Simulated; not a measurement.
Entries from a set of simulations; values are calculated unless marked as measured.

```xyz
2
Lattice="3.836 0.000 0.000 0.000 3.836 0.000 0.000 0.000 3.836" Properties=species:S:1:pos:R:3 pbc="T T T" subject="LaHg (Pm-3m): phonons and vibrational spectra" method="DFT PBEsol, scalar-relativistic, plane waves, PAW; PAW set soft_1" program="unnamed code" settings_of_one_run="cutoff 420 eV, 12×12×12 k-mesh, 4×4×4 q-mesh, Methfessel-Paxton occupations, smearing width 0.2 eV, PAW set soft 1" cost="4 runs, 6 min in all on 4 threads of AMD EPYC 9R14 (Zen 4), shared host (the runs of this entry)" notes="The program’s warnings: vibrations at or below zero. With no gap, or one that is small against the smearing, the frequencies hang on the k mesh and the smearing, most of all near Kohn anomalies. The phonon runs are without spin polarisation, although the cell has an odd electron count. Spin-orbit coupling is left out, which can matter for the heavy elements here. The PAW files were made for PBE and serve the other functionals too. These are harmonic frequencies at zero temperature: anharmonic shifts, linewidths and thermal expansion are left out." space_group_after_relaxation_within_0p01_a="Pm-3m" volume_per_atom="28.2 Å³" electronic_character="no gap on this mesh" highest_optical_mode_at_the_zone_centre_no_lo_to_term="80.6 cm⁻¹" lowest_optical_zone_centre_mode="80.6 cm⁻¹" lowest_mode_on_the_q_mesh_acoustic_modes_at_gamma_apart="-25.1 cm⁻¹" highest_frequency_on_the_path_or_at_a_solved_wavevector="108 cm⁻¹" imaginary_modes_on_the_4x4x4_q_mesh="yes"
La    1.918    1.918    1.918
Hg    0.000    0.000    0.000
```

[Logs are printed without paths, hosts, clocks, repeated set-up lines and the standing remarks that a program may print on its own settings, such as how far it seeks lower states.]

[Hosts, paths, dates, database ids (printed as entryN), source tags and the programs' standing remarks are cut or masked in the printed files.]
